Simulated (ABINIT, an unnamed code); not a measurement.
## MgTe (F-43m): G0W0 on several meshes in ABINIT

Wanted: mesh dependence and cost of G0W0 for MgTe (F-43m).

Method: LDA and many-body steps on it, plane waves, in ABINIT 10.8.3.

### 1. Starting point

Symmetry: F-43m, No. 216, cubic system. The conventional cell has a = 6.464 Å, b = 6.464 Å, c = 6.464 Å, α = 90.00°, β = 90.00°, γ = 90.00°. Mg has 4 Te at 2.80 Å nearest. Nearest to Te lie 4 Mg at 2.80 Å. Farther neighbours and most contacts between anions are not listed.

The cell and positions are those that the Materials Project relaxed with its own functionals (PBE, PBE+U or r2SCAN), kept fixed. Spin-orbit coupling is left out unless a step names it.

### 2. Empty states on the mesh, 4×4×4 mesh, 134 bands

This step: ABINIT 10.8.3; DFT, LDA, plane waves, norm-conserving pseudopotentials.

The sums over transitions need many empty states on a uniform mesh; this step solves for them.

File run.abi:

```
acell 3*1.0 Angstrom
rprim 
  -0.000000000000 3.231998823900 3.231998823900
  3.231998823900 -0.000000000000 3.231998823900
  3.231998823900 3.231998823900 -0.000000000000
ntypat 2
znucl 12 52
natom 2
typat 1 2
xred 
  0.000000000000 0.000000000000 0.000000000000
  0.750000000000 0.750000000000 0.750000000000
pp_dirpath "pseudos"
pseudos "Mg.upf, Te.upf"
ecut 38
ngkpt 4 4 4
nshiftk 1
shiftk 0 0 0
kptopt 1
chksymbreak 0
iscf -2
irdden 1
istwfk *1
nband 134
nbdbuf 12
tolwfr 1e-09
nstep 60
prtvol 0
indata_prefix "in"
outdata_prefix "out"
tmpdata_prefix "tmp"
```

Run with:

```sh
OMP_NUM_THREADS=1 mpirun -n 4 abinit run.abi > log
```

Numbers of over 12 decimals in the logs are rounded to 6 here.

The log of the run:

```text
.Version 10.8.3 of ABINIT. v10.8.2 released Aug 2026.

 Symmetries : space group F-4 3 m (#216); Bravais cF (face-center cubic)
[... echo of the input left out ...]
== DATASET  1 ==================================================================
-   mpi_nproc: 4, omp_nthreads: 1 (-1 if OMP is not activated)

--- !DatasetInfo
iteration_state: {dtset: 1, }
dimensions: {natom: 2, nkpt: 8, mband: 134, nsppol: 1, nspinor: 1, nspden: 1, mpw: 5120, }
cutoff_energies: {ecut:  38.0, pawecutdg:  -1.0, }
[...]
2.53831    2.56428    2.56428    2.56428    2.56710    2.56710    2.59867    2.59867
   2.59867    2.72553    2.79881    2.79881    2.79881    2.90212    2.90213    2.90218
   2.90262    2.90263    2.90274    2.90646    2.93622    2.93656
 prteigrs : prtvol=0 or 1, do not print more k-points.

== END DATASET(S) ==============================================================
================================================================================

 -outvars: echo values of variables after computation  --------
            nband         134
             nkpt           8
          spgroup         216
 [... the other variables as echoed above ...]

 Calculation completed.
```

Run time: 39 s. Hardware: 4 MPI ranks of Intel Xeon Platinum 8559C (Emerald Rapids), shared host; peak memory 0.42 GiB; 2.6 min of CPU time.

Numbers from this step:

* gap: 2.177 eV
* k of the valence top: 0, 0, 0
* k of the conduction bottom: 0, 0, 0
* least direct gap: 2.177 eV
* k points computed: 8
* lowest point of the top converged band, above the valence top: 72.6985 eV

On this mesh the gap is 2.177 eV.

The density comes from a self-consistent run that is not shown.

### 3. Screening, 4×4×4 mesh, 57 bands, screening to 114.3 eV

The RPA dielectric matrix is built and inverted for each q.

This step: RPA screening on LDA, plane waves, norm-conserving pseudopotentials.

Edit run.abi of step 2 so:

```diff
@@ -20,10 +20,11 @@
 chksymbreak 0
-iscf -2
-irdden 1
 istwfk *1
-nband 134
-nbdbuf 12
-tolwfr 1e-09
-nstep 60
-prtvol 0
+occopt 1
+irdwfk 1
+optdriver 3
+nband 57
+ecuteps 4.2
+inclvkb 2
+awtr 1
+symchi 1
 indata_prefix "in"
```

The log of the run:

```text
.Version 10.8.3 of ABINIT. v10.8.2 released Aug 2026.

 Symmetries : space group F-4 3 m (#216); Bravais cF (face-center cubic)
[... echo of the input left out ...]
== DATASET  1 ==================================================================
-   mpi_nproc: 4, omp_nthreads: 1 (-1 if OMP is not activated)

--- !DatasetInfo
iteration_state: {dtset: 1, }
dimensions: {natom: 2, nkpt: 8, mband: 57, nsppol: 1, nspinor: 1, nspden: 1, mpw: 5120, }
cutoff_energies: {ecut:  38.0, pawecutdg:  -1.0, }
electrons: {nelect:   2.60000000E+01, charge:   0.00000000E+00, occopt:   1.00000000E+00, tsmear:   1.00000000E-02, }

 SCREENING: Calculation of the susceptibility and dielectric matrices

 Based on a program developped by R.W. Godby, V. Olevano, G. Onida, and L. Reining.
 Incorporated in ABINIT by V. Olevano, G.-M. Rignanese, and M. Torrent.
.Using double precision arithmetic ; gwpc =  8

[... cell and pseudopotentials left out ...]
--------------------------------------------------------------------------------

 ==== K-mesh for the wavefunctions ====
 Number of points in the irreducible wedge :     8
[... list of points left out ...]
 Together with 24 symmetry operations and time-reversal symmetry
 yields    64 points in the full Brillouin Zone.

 ==== Q-mesh for the screening function ====
 Number of points in the irreducible wedge :     8
[... list of points left out ...]
 Together with 24 symmetry operations and time-reversal symmetry
 yields    64 points in the full Brillouin Zone.

 setmesh: FFT mesh size selected  =    32x   32x   32
          total number of points  =        32768

 vcoul_init : cutoff-mode = AUXILIARY_FUNCTION
 q-points for optical limit:   1
     1)      0.000010    0.000020    0.000030

- screening: taking advantage of time-reversal symmetry
- Maximum band index for partially occupied states nbvw = 13
- Remaining bands to be divided among processors   nbcw = 44
- Number of bands treated by each node ~11

 Number of electrons calculated from density =   26.0000; Expected =   26.0000
 average of density, n =  0.057060
 r_s =    1.6114
 omega_plasma =   23.0421 [eV]

 calculating chi0 at frequencies [eV] :
  1    0.000000E+00    0.000000E+00
  2    0.000000E+00    2.304211E+01

--------------------------------------------------------------------------------
  q-point number  1        q = ( 0.000000, 0.000000, 0.000000) [r.l.u.]
--------------------------------------------------------------------------------
[... chi0 elements left out ...]
 For q-point:  0.000010 0.000020 0.000030
  dielectric constant =   6.7025
  dielectric constant without local fields =   7.8435

  Average fulfillment of the sum rule on Im[epsilon] for q-point    1 :     41.02  [%]
[... wings left out ...]
  q-point number  2        q = ( 0.250000, 0.000000, 0.000000) [r.l.u.]
--------------------------------------------------------------------------------
[... chi0 elements left out ...]
  Average fulfillment of the sum rule on Im[epsilon] for q-point    2 :     52.79  [%]

 [... 6 further q-points ...]
```

Wall time 14 s (4 MPI ranks); peak memory 0.84 GiB.

Numbers from this step:

* ε∞ with local fields, on this mesh, along the program's q direction: 6.702
* the same without local fields: 7.843
* plasma frequency: 23.04 eV
* plane waves in the screening matrix: 169

Local fields lower ε∞ by 15 %.

### 4. 4×4×4

The self-energy is evaluated for the states that the input lists, and the levels follow from it, in one-shot runs by the linearised quasiparticle equation.

This step: G0W0 on LDA, plane waves, norm-conserving pseudopotentials.

Edit run.abi of step 3 so:

```diff
@@ -23,8 +23,15 @@
 irdwfk 1
-optdriver 3
+optdriver 4
 nband 57
+gwcalctyp 0
+ecutsigx 38
+symsigma 1
+nkptgw 1
+kptgw 
+  0.0000000000 0.0000000000 0.0000000000
+bdgw 
+  11 17
 ecuteps 4.2
-inclvkb 2
-awtr 1
-symchi 1
+irdscr 1
+ppmodel 1
 indata_prefix "in"
```

The log of the run:

```text
.Version 10.8.3 of ABINIT. v10.8.2 released Aug 2026.

 Symmetries : space group F-4 3 m (#216); Bravais cF (face-center cubic)
[... echo of the input left out ...]
== DATASET  1 ==================================================================
-   mpi_nproc: 4, omp_nthreads: 1 (-1 if OMP is not activated)

--- !DatasetInfo
iteration_state: {dtset: 1, }
dimensions: {natom: 2, nkpt: 8, mband: 57, nsppol: 1, nspinor: 1, nspden: 1, mpw: 5120, }
cutoff_energies: {ecut:  38.0, pawecutdg:  -1.0, }
electrons: {nelect:   2.60000000E+01, charge:   0.00000000E+00, occopt:   1.00000000E+00, tsmear:   1.00000000E-02, }

 SIGMA: Calculation of the GW corrections

 Based on a program developped by R.W. Godby, V. Olevano, G. Onida, and L. Reining.
 Incorporated in ABINIT by V. Olevano, G.-M. Rignanese, and M. Torrent.
.Using double precision arithmetic ; gwpc =  8

[... cell and pseudopotentials left out ...]
--------------------------------------------------------------------------------

 ==== K-mesh for the wavefunctions ====
 Number of points in the irreducible wedge :     8
[... list of points left out ...]
 Together with 24 symmetry operations and time-reversal symmetry
 yields    64 points in the full Brillouin Zone.

 ==== Q-mesh for screening function ====
 Number of points in the irreducible wedge :     8
[... list of points left out ...]
 Together with 24 symmetry operations and time-reversal symmetry
 yields    64 points in the full Brillouin Zone.

 vcoul_init : cutoff-mode = AUXILIARY_FUNCTION
 q-points for optical limit:   1
     1)      0.000010    0.000020    0.000030
 setmesh: FFT mesh size selected  =    48x   48x   48
          total number of points  =       110592

 Number of electrons calculated from density =   26.0000; Expected =   26.0000
 average of density, n =  0.057060
 r_s =    1.6114
 omega_plasma =   23.0421 [eV]

 === KS Band Gaps ===
  >>>> For spin  1
   Minimum direct gap =   2.1769 [eV], located at k-point      :   0.0000  0.0000  0.0000
   Fundamental gap    =   2.1769 [eV], Top of valence bands at :   0.0000  0.0000  0.0000
                                       Bottom of conduction at :   0.0000  0.0000  0.0000
 SIGMA fundamental parameters:
 PLASMON POLE MODEL  1
 number of plane-waves for SigmaX                 5029
 number of plane-waves for SigmaC and W            169
 number of plane-waves for wavefunctions          5029
 number of bands                                    57
 number of independent spin polarizations            1
 number of spinorial components                      1
 number of k-points in IBZ                           8
 number of q-points in IBZ                           8
 number of symmetry operations                      24
 number of k-points in BZ                           64
 number of q-points in BZ                           64
 number of frequencies for dSigma/dE                 9
 frequency step for dSigma/dE [eV]                0.25
 number of omega for Sigma on real axis              0
 max omega for Sigma on real axis  [eV]           0.00
 zcut for avoiding poles [eV]                     0.10

 EPSILON^-1 parameters (SCR file):
 dimension of the eps^-1 matrix on file            169
 dimension of the eps^-1 matrix used               169
 number of plane-waves for wavefunctions          5029
 number of bands                                    57
 number of q-points in IBZ                           8
 number of frequencies                               2
 number of real frequencies                          1
 number of imag frequencies                          1

 matrix elements of self-energy operator (all in [eV])

 Perturbative Calculation

--- !SelfEnergy_ee
iteration_state: {dtset: 1, }
kpoint     : [   0.000,    0.000,    0.000, ]
spin       : 1
KS_gap     :    2.177
QP_gap     :    3.742
Delta_QP_KS:    1.565
data: !SigmaeeData |
     Band     E0 <VxcDFT>   SigX SigC(E0)      Z dSigC/dE  Sig(E)    E-E0       E
       11   1.467 -12.024 -14.958   1.832   0.786  -0.272 -12.891  -0.866   0.601
       12   1.467 -12.024 -14.958   1.832   0.786  -0.272 -12.891  -0.866   0.601
       13   1.467 -12.024 -14.958   1.832   0.786  -0.272 -12.891  -0.866   0.601
       14   3.644  -9.878  -5.995  -3.019   0.808  -0.237  -9.180   0.699   4.343
       15   6.878  -9.214  -4.419  -3.624   0.796  -0.257  -8.283   0.931   7.809
       16   6.878  -9.214  -4.419  -3.624   0.796  -0.257  -8.283   0.931   7.809
       17   6.878  -9.214  -4.419  -3.624   0.796  -0.257  -8.283   0.931   7.809

== END DATASET(S) ==============================================================
================================================================================

 -outvars: echo values of variables after computation  --------
           etotal      0.0000000000E+00
            nband          57
             nkpt           8
          spgroup         216
 [... the other variables as echoed above ...]

 Calculation completed.
```

The job ended after 3.7 s (4 MPI ranks; peak memory 0.66 GiB; 14 s of CPU time).

Numbers from this step:

```yaml
g0w0_gap_on_the_points_computed: 3.742 eV
starting_gap_on_the_mesh: 2.177 eV
k_of_the_valence_top: 0, 0, 0
k_of_the_conduction_bottom: 0, 0, 0
z_at_the_valence_top: 0.786
z_at_the_conduction_bottom: 0.808
least_direct_g0w0_gap_on_the_computed_points: 3.742 eV
```

The gap on the mesh goes from 2.18 eV to 3.74 eV, a correction of +1.56 eV.

### 5. Empty states on the mesh, 2×2×2 mesh, 61 bands

This step: DFT, LDA, plane waves, norm-conserving pseudopotentials.

Edit run.abi of step 4 so:

```diff
@@ -15,3 +15,3 @@
 ecut 38
-ngkpt 4 4 4
+ngkpt 2 2 2
 nshiftk 1
@@ -20,18 +20,10 @@
 chksymbreak 0
+iscf -2
+irdden 1
 istwfk *1
-occopt 1
-irdwfk 1
-optdriver 4
-nband 57
-gwcalctyp 0
-ecutsigx 38
-symsigma 1
-nkptgw 1
-kptgw 
-  0.0000000000 0.0000000000 0.0000000000
-bdgw 
-  11 17
-ecuteps 4.2
-irdscr 1
-ppmodel 1
+nband 61
+nbdbuf 4
+tolwfr 1e-09
+nstep 60
+prtvol 0
 indata_prefix "in"
```

The log of the run:

```text
.Version 10.8.3 of ABINIT. v10.8.2 released Aug 2026.

 Symmetries : space group F-4 3 m (#216); Bravais cF (face-center cubic)
[... echo of the input left out ...]
== DATASET  1 ==================================================================
-   mpi_nproc: 4, omp_nthreads: 1 (-1 if OMP is not activated)
-    --> not optimal distribution: autoparal keyword recommended in input file <--

--- !DatasetInfo
iteration_state: {dtset: 1, }
dimensions: {natom: 2, nkpt: 3, mband: 61, nsppol: 1, nspinor: 1, nspden: 1, mpw: 5120, }
cutoff_energies: {ecut:  38.0, pawecutdg:  -1.0, }
[...]
1.20881    1.20881    1.20881    1.23135    1.23135    1.27436    1.27436    1.27479
   1.27479    1.27479    1.27612    1.27612    1.27612    1.31811    1.31811    1.31811
   1.32923    1.32923    1.32923    1.41693    1.47308
 prteigrs : prtvol=0 or 1, do not print more k-points.

== END DATASET(S) ==============================================================
================================================================================

 -outvars: echo values of variables after computation  --------
            nband          61
             nkpt           3
          spgroup         216
 [... the other variables as echoed above ...]

 Calculation completed.
```

The job ended after 7.5 s (4 MPI ranks; peak memory 0.31 GiB; 29 s of CPU time).

This step gave:

```yaml
gap: 2.177 eV
k_of_the_valence_top: 0, 0, 0
k_of_the_conduction_bottom: 0, 0, 0
least_direct_gap: 2.177 eV
k_points_computed: 3
lowest_point_of_the_top_converged_band_above_the_valence_top: 34.70 eV
```

On this mesh the gap is 2.177 eV.

### 6. Screening, 2×2×2 mesh, 57 bands, screening to 114.3 eV

This step: RPA screening on LDA, plane waves, norm-conserving pseudopotentials.

Edit run.abi of step 5 so:

```diff
@@ -20,10 +20,11 @@
 chksymbreak 0
-iscf -2
-irdden 1
 istwfk *1
-nband 61
-nbdbuf 4
-tolwfr 1e-09
-nstep 60
-prtvol 0
+occopt 1
+irdwfk 1
+optdriver 3
+nband 57
+ecuteps 4.2
+inclvkb 2
+awtr 1
+symchi 1
 indata_prefix "in"
```

The log of the run:

```text
.Version 10.8.3 of ABINIT. v10.8.2 released Aug 2026.

 Symmetries : space group F-4 3 m (#216); Bravais cF (face-center cubic)
[... echo of the input left out ...]
== DATASET  1 ==================================================================
-   mpi_nproc: 4, omp_nthreads: 1 (-1 if OMP is not activated)

--- !DatasetInfo
iteration_state: {dtset: 1, }
dimensions: {natom: 2, nkpt: 3, mband: 57, nsppol: 1, nspinor: 1, nspden: 1, mpw: 5120, }
cutoff_energies: {ecut:  38.0, pawecutdg:  -1.0, }
electrons: {nelect:   2.60000000E+01, charge:   0.00000000E+00, occopt:   1.00000000E+00, tsmear:   1.00000000E-02, }

 SCREENING: Calculation of the susceptibility and dielectric matrices

 Based on a program developped by R.W. Godby, V. Olevano, G. Onida, and L. Reining.
 Incorporated in ABINIT by V. Olevano, G.-M. Rignanese, and M. Torrent.
.Using double precision arithmetic ; gwpc =  8

[... cell and pseudopotentials left out ...]
--------------------------------------------------------------------------------

 ==== K-mesh for the wavefunctions ====
 Number of points in the irreducible wedge :     3
[... list of points left out ...]
 Together with 24 symmetry operations and time-reversal symmetry
 yields     8 points in the full Brillouin Zone.

 ==== Q-mesh for the screening function ====
 Number of points in the irreducible wedge :     3
[... list of points left out ...]
 Together with 24 symmetry operations and time-reversal symmetry
 yields     8 points in the full Brillouin Zone.

 setmesh: FFT mesh size selected  =    32x   32x   32
          total number of points  =        32768

 vcoul_init : cutoff-mode = AUXILIARY_FUNCTION
 q-points for optical limit:   1
     1)      0.000010    0.000020    0.000030

- screening: taking advantage of time-reversal symmetry
- Maximum band index for partially occupied states nbvw = 13
- Remaining bands to be divided among processors   nbcw = 44
- Number of bands treated by each node ~11

 Number of electrons calculated from density =   26.0000; Expected =   26.0000
 average of density, n =  0.057060
 r_s =    1.6114
 omega_plasma =   23.0421 [eV]

 calculating chi0 at frequencies [eV] :
  1    0.000000E+00    0.000000E+00
  2    0.000000E+00    2.304211E+01

--------------------------------------------------------------------------------
  q-point number  1        q = ( 0.000000, 0.000000, 0.000000) [r.l.u.]
--------------------------------------------------------------------------------
[... chi0 elements left out ...]
 For q-point:  0.000010 0.000020 0.000030
  dielectric constant =  15.6848
  dielectric constant without local fields =  18.2223

  Average fulfillment of the sum rule on Im[epsilon] for q-point    1 :     40.99  [%]
[... wings left out ...]
  q-point number  2        q = ( 0.500000, 0.000000, 0.000000) [r.l.u.]
--------------------------------------------------------------------------------
[... chi0 elements left out ...]
  Average fulfillment of the sum rule on Im[epsilon] for q-point    2 :     47.96  [%]

 [... 1 further q-points ...]
```

Elapsed: 3 s, on 4 MPI ranks; peak memory 0.14 GiB.

Numbers from this step:

| Property | Result |
| --- | --- |
| ε∞ with local fields, on this mesh, along the program's q direction | 15.68 |
| the same without local fields | 18.22 |
| plasma frequency | 23.04 eV |
| plane waves in the screening matrix | 169 |

[end of part 1 of 2]

[Paths, hosts, dates, memory and timing lines, banners, echoed tables and standing remarks are left out of the program output.]

[Logs are printed without paths, hosts, clocks, repeated set-up lines and the standing remarks that a program may print on its own settings, such as how far it seeks lower states.]

[Runs of the session that timed out or met a known fault of the program may be left out.]

[Hosts, paths, dates, database ids (printed as entryN), source tags and the programs' standing remarks are cut or masked in the printed files.]

[G0W0 gaps are taken among the corrected bands and points alone; a level outside them can change the order at an edge.]

[Where the unnamed code stands beside ABINIT at settings called matched, ABINIT's density can come from a denser mesh and the files from another edition; pairs whose starting gaps differed by over 0.03 eV were left out, so agreement reads better than it is.]
